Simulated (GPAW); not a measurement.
## GaFe3: cost and accuracy of all numerical settings together

Aim: see how far moments and order energies of GaFe3 move with all numerical settings together, and what each rung costs.

Main program and level: GPAW 26.7.0; revPBE; plane waves with GPAW's PAW setups, scalar-relativistic.

Report form: the programs' logs are mostly left out.

### Step 1. The starting structure

The structure is cubic, space group Fm-3m (No. 225). Conventional cell: a = 5.783 Å, b = 5.783 Å, c = 5.783 Å, α = 90.00°, β = 90.00°, γ = 90.00°. Nearest to Ga lie 8 Fe at 2.50 Å. Nearest to Fe lie 8 Fe at 2.50 Å. Fe has 4 Ga at 2.50 Å and 4 Fe at 2.50 Å nearest. Farther neighbours are not listed.

The cell comes from a database of computed structures and need not be the stable phase.

### Step 2. Rung 1 (280 eV, mesh 4×4×4), start ferro +++

Several settings change at once from rung to rung, from a quick look to a careful run; the headings and inputs name them.

The input, order1.py:

```python
import json
import numpy as np
from ase import Atoms
from ase.parallel import paropen, parprint
from gpaw import GPAW

atoms = Atoms(['Ga', 'Fe', 'Fe', 'Fe'],
    cell=[[0.0, 2.891594, 2.891594],
         [2.891594, 0.0, 2.891594],
         [2.891594, 2.891594, 0.0]],
    scaled_positions=[[0.0, 0.0, 0.0],
         [0.5, 0.5, 0.5],
         [0.75, 0.75, 0.75],
         [0.25, 0.25, 0.25]],
    pbc=True,
    magmoms=[0.0, 2.8, 2.8, 2.8])
atoms.calc = GPAW(mode={'name': 'pw', 'ecut': 280},
    xc='revPBE',
    kpts={'size': (4, 4, 4), 'gamma': True},
    occupations={'name': 'fermi-dirac', 'width': 0.2},
    convergence={'density': 1e-05, 'energy': 1e-05},
    maxiter=200,
    symmetry={'tolerance': 1e-4},
    txt='order1.txt')
e = atoms.get_potential_energy(force_consistent=True)
res = {'free_energy': e, 'energy_sigma0': atoms.get_potential_energy(), 'fermi_energy': atoms.calc.get_fermi_level()}
res['moments'] = atoms.get_magnetic_moments().tolist()
res['total'] = atoms.get_magnetic_moment()
parprint('site moments (muB):', np.round(res['moments'], 3))
parprint(f"total moment: {res['total']:.3f} muB")
parprint(f'free energy: {e:.6f} eV')
atoms.calc.write('order1.gpw')
with paropen('results.json', 'w') as f:
    json.dump(res, f)
```

Command:

```
$ OMP_NUM_THREADS=1 mpirun -n 2 gpaw python order1.py > order1.log
```

Run time: 14 s. Hardware: 2 MPI ranks of Arm Neoverse N1, shared host; peak memory 0.32 GiB.

Spin moment in the augmentation sphere by atom:

```tsv
atom	spin moment in the augmentation sphere (μB)
Ga1	-0.08
Fe2	2.40
Fe3	2.07
Fe4	2.07
```

This step gave:

```yaml
magnetization: 6.408 μB
final_state: ferromagnetic
```

After 16 cycles the largest moment stands at 2.40 μB.

### Step 3. Rung 1 (280 eV, mesh 4×4×2), start antiferro q=(0,0,1/2) +-+-+-

The second start gives the energy difference between the two end states, the quantity that is followed up the ladder. Its q is in fractions of the reciprocal vectors of the first run's cell.

The input, order2.py:

```python
import json
import numpy as np
from ase import Atoms
from ase.parallel import paropen, parprint
from gpaw import GPAW

atoms = Atoms(['Ga', 'Ga', 'Fe', 'Fe', 'Fe', 'Fe', 'Fe', 'Fe'],
    cell=[[0.0, 2.891594, 2.891594],
         [2.891594, 0.0, 2.891594],
         [5.783188, 5.783188, 0.0]],
    scaled_positions=[[0.0, 0.0, 0.0],
         [0.0, 0.0, 0.5],
         [0.5, 0.5, 0.25],
         [0.5, 0.5, 0.75],
         [0.75, 0.75, 0.375],
         [0.75, 0.75, 0.875],
         [0.25, 0.25, 0.125],
         [0.25, 0.25, 0.625]],
    pbc=True,
    magmoms=[0.0, 0.0, 2.8, -2.8, 2.8, -2.8, 2.8, -2.8])
atoms.calc = GPAW(mode={'name': 'pw', 'ecut': 280},
    xc='revPBE',
    kpts={'size': (4, 4, 2), 'gamma': True},
    occupations={'name': 'fermi-dirac', 'width': 0.2},
    convergence={'density': 1e-05, 'energy': 1e-05},
    maxiter=200,
    symmetry={'tolerance': 1e-4},
    txt='order2.txt')
e = atoms.get_potential_energy(force_consistent=True)
res = {'free_energy': e, 'energy_sigma0': atoms.get_potential_energy(), 'fermi_energy': atoms.calc.get_fermi_level()}
res['moments'] = atoms.get_magnetic_moments().tolist()
res['total'] = atoms.get_magnetic_moment()
parprint('site moments (muB):', np.round(res['moments'], 3))
parprint(f"total moment: {res['total']:.3f} muB")
parprint(f'free energy: {e:.6f} eV')
atoms.calc.write('order2.gpw')
with paropen('results.json', 'w') as f:
    json.dump(res, f)
```

Command:

```
$ OMP_NUM_THREADS=1 mpirun -n 2 gpaw python order2.py > order2.log
```

Run time: 53 s. Hardware: 2 MPI ranks; peak memory 0.38 GiB; 1.8 min of CPU time.

Spin moment in the augmentation sphere by atom:

```tsv
atom	spin moment in the augmentation sphere (μB)
Ga1	0.00
Ga2	0.00
Fe3	2.38
Fe4	-2.38
Fe5	1.72
Fe6	-1.72
Fe7	1.72
Fe8	-1.72
```

Numbers from this step:

* magnetization: 0 μB
* final state: antiferromagnetic

This start lies +70.3 meV a seeded atom from the first; its largest moment is 2.38 μB.

### Step 4. Rung 2 (380 eV, mesh 6×6×6), start ferro +++

order1.py is the script of step 2 with these lines changed:

```diff
@@ -16,6 +16,6 @@
     magmoms=[0.0, 2.8, 2.8, 2.8])
-atoms.calc = GPAW(mode={'name': 'pw', 'ecut': 280},
+atoms.calc = GPAW(mode={'name': 'pw', 'ecut': 380},
     xc='revPBE',
-    kpts={'size': (4, 4, 4), 'gamma': True},
-    occupations={'name': 'fermi-dirac', 'width': 0.2},
+    kpts={'size': (6, 6, 6), 'gamma': True},
+    occupations={'name': 'fermi-dirac', 'width': 0.15},
     convergence={'density': 1e-05, 'energy': 1e-05},
```

Command:

```
$ OMP_NUM_THREADS=1 mpirun -n 2 gpaw python order1.py > order1.log
```

It took 28 s on 2 MPI ranks; peak memory 0.35 GiB.

Numbers from this step:

- magnetization: 6.369 μB
- final state: ferromagnetic
- largest moment: 2.407 μB

The largest moment moves by +0.01 μB from rung 1, at 2.0 times its CPU time.

### Step 5. Rung 2 (380 eV, mesh 6×6×3), start antiferro q=(0,0,1/2) +-+-+-

order2.py is the script of step 3 with these lines changed:

```diff
@@ -20,6 +20,6 @@
     magmoms=[0.0, 0.0, 2.8, -2.8, 2.8, -2.8, 2.8, -2.8])
-atoms.calc = GPAW(mode={'name': 'pw', 'ecut': 280},
+atoms.calc = GPAW(mode={'name': 'pw', 'ecut': 380},
     xc='revPBE',
-    kpts={'size': (4, 4, 2), 'gamma': True},
-    occupations={'name': 'fermi-dirac', 'width': 0.2},
+    kpts={'size': (6, 6, 3), 'gamma': True},
+    occupations={'name': 'fermi-dirac', 'width': 0.15},
     convergence={'density': 1e-05, 'energy': 1e-05},
```

Command:

```
$ OMP_NUM_THREADS=1 mpirun -n 2 gpaw python order2.py > order2.log
```

The job ended after 2.8 min (2 MPI ranks; peak memory 0.49 GiB).

Numbers from this step:

| Item | Value |
| --- | --- |
| magnetization | 0 μB |
| final state | antiferromagnetic |
| largest moment | 2.400 μB |

This start lies +65.8 meV a seeded atom from the first, a change of -4.5 meV since rung 1; its largest moment is 2.40 μB.

### Step 6. Rung 3 (500 eV, mesh 8×8×8), start ferro +++

order1.py is the script of step 4 with these lines changed:

```diff
@@ -16,6 +16,6 @@
     magmoms=[0.0, 2.8, 2.8, 2.8])
-atoms.calc = GPAW(mode={'name': 'pw', 'ecut': 380},
+atoms.calc = GPAW(mode={'name': 'pw', 'ecut': 500},
     xc='revPBE',
-    kpts={'size': (6, 6, 6), 'gamma': True},
-    occupations={'name': 'fermi-dirac', 'width': 0.15},
+    kpts={'size': (8, 8, 8), 'gamma': True},
+    occupations={'name': 'fermi-dirac', 'width': 0.1},
     convergence={'density': 1e-05, 'energy': 1e-05},
```

Command:

```
$ OMP_NUM_THREADS=1 mpirun -n 2 gpaw python order1.py > order1.log
```

The job ended after 72 s (2 MPI ranks; peak memory 0.41 GiB; 2.4 min of CPU time).

Read from the output:

```yaml
magnetization: 6.372 μB
final_state: ferromagnetic
largest_moment: 2.414 μB
```

The largest moment moves by +0.01 μB from rung 2, at 2.6 times its CPU time.

### Step 7. Rung 3 (500 eV, mesh 8×8×4), start antiferro q=(0,0,1/2) +-+-+-

order2.py is the script of step 5 with these lines changed:

```diff
@@ -20,6 +20,6 @@
     magmoms=[0.0, 0.0, 2.8, -2.8, 2.8, -2.8, 2.8, -2.8])
-atoms.calc = GPAW(mode={'name': 'pw', 'ecut': 380},
+atoms.calc = GPAW(mode={'name': 'pw', 'ecut': 500},
     xc='revPBE',
-    kpts={'size': (6, 6, 3), 'gamma': True},
-    occupations={'name': 'fermi-dirac', 'width': 0.15},
+    kpts={'size': (8, 8, 4), 'gamma': True},
+    occupations={'name': 'fermi-dirac', 'width': 0.1},
     convergence={'density': 1e-05, 'energy': 1e-05},
```

Command:

```
$ OMP_NUM_THREADS=1 mpirun -n 2 gpaw python order2.py > order2.log
```

Elapsed: 13 min, on 2 MPI ranks; peak memory 0.74 GiB.

Numbers from this step:

- magnetization: 0 μB
- final state: antiferromagnetic
- largest moment: 2.420 μB

This start lies +65.3 meV a seeded atom from the first, a change of -0.5 meV since rung 2; its largest moment is 2.42 μB.

### Step 8. Rung 4 (700 eV, mesh 10×10×10), start ferro +++

order1.py is the script of step 6 with these lines changed:

```diff
@@ -16,6 +16,6 @@
     magmoms=[0.0, 2.8, 2.8, 2.8])
-atoms.calc = GPAW(mode={'name': 'pw', 'ecut': 500},
+atoms.calc = GPAW(mode={'name': 'pw', 'ecut': 700},
     xc='revPBE',
-    kpts={'size': (8, 8, 8), 'gamma': True},
-    occupations={'name': 'fermi-dirac', 'width': 0.1},
+    kpts={'size': (10, 10, 10), 'gamma': True},
+    occupations={'name': 'fermi-dirac', 'width': 0.05},
     convergence={'density': 1e-05, 'energy': 1e-05},
```

Command:

```
$ OMP_NUM_THREADS=1 mpirun -n 2 gpaw python order1.py > order1.log
```

It took 2 min on 2 MPI ranks; peak memory 0.49 GiB.

Numbers from this step:

```yaml
magnetization: 6.334 μB
final_state: ferromagnetic
largest_moment: 2.416 μB
```

The largest moment is that of rung 3, at 1.7 times its CPU time.

### Step 9. Rung 4 (700 eV, mesh 10×10×5), start antiferro q=(0,0,1/2) +-+-+-

order2.py is the script of step 7 with these lines changed:

```diff
@@ -20,6 +20,6 @@
     magmoms=[0.0, 0.0, 2.8, -2.8, 2.8, -2.8, 2.8, -2.8])
-atoms.calc = GPAW(mode={'name': 'pw', 'ecut': 500},
+atoms.calc = GPAW(mode={'name': 'pw', 'ecut': 700},
     xc='revPBE',
-    kpts={'size': (8, 8, 4), 'gamma': True},
-    occupations={'name': 'fermi-dirac', 'width': 0.1},
+    kpts={'size': (10, 10, 5), 'gamma': True},
+    occupations={'name': 'fermi-dirac', 'width': 0.05},
     convergence={'density': 1e-05, 'energy': 1e-05},
```

Command:

```
$ OMP_NUM_THREADS=1 mpirun -n 2 gpaw python order2.py > order2.log
```

It took 31 min on 2 MPI ranks; peak memory 1.4 GiB.

This step gave:

```yaml
magnetization: 0 μB
final_state: antiferromagnetic
largest_moment: 2.433 μB
```

This start lies +65.2 meV a seeded atom from the first, a change of -0.1 meV since rung 3; its largest moment is 2.43 μB.

### Step 10. The rungs together

Ladder, by row:

```tsv
rung	cutoff (eV)	mesh	smearing (eV)	state from the first start	state from the second start	second less first (meV a seeded atom)	moment, first (μB)	moment, second (μB)	CPU time (s)
1	280	4x4x4	0.2	ferromagnetic	antiferromagnetic	70.33	2.399	2.376	135.2
2	380	6x6x6	0.15	ferromagnetic	antiferromagnetic	65.83	2.407	2.4	391.5
3	500	8x8x8	0.1	ferromagnetic	antiferromagnetic	65.32	2.414	2.42	1692
4	700	10x10x10	0.05	ferromagnetic	antiferromagnetic	65.18	2.416	2.433	4012
```

### Step 11. Outcome

```
range of the moment in the table, first start             : 2.40 to 2.42 μB
range of CPU time                                         : 2.3 min to 67 min
range of the energy difference                            : 65.2 to 70.3 meV a seeded atom
first rung from which all stay within 3.3 meV of the last : 2
```

**Reading.** From rung 2 on the result stays within 0.65 meV of the last rung, inside the margin of 3.3 meV set for it, at 9.8 % of the last rung's cost. The first start ends lower on every rung of the table; whether functional and cell give the true order is another question.

[Logs and program files are shortened in this print: banners, set-up blocks, solver, clock and traceback lines can be left out without a mark of their own.]

[Logs are printed without paths, hosts, clocks, repeated set-up lines and the standing remarks that a program may print on its own settings, such as how far it seeks lower states.]

[Hosts, paths, dates, database ids (printed as entryN), source tags and the programs' standing remarks are cut or masked in the printed files.]

[Where a cell is said to come from a database of computed structures, the database is the Materials Project.]
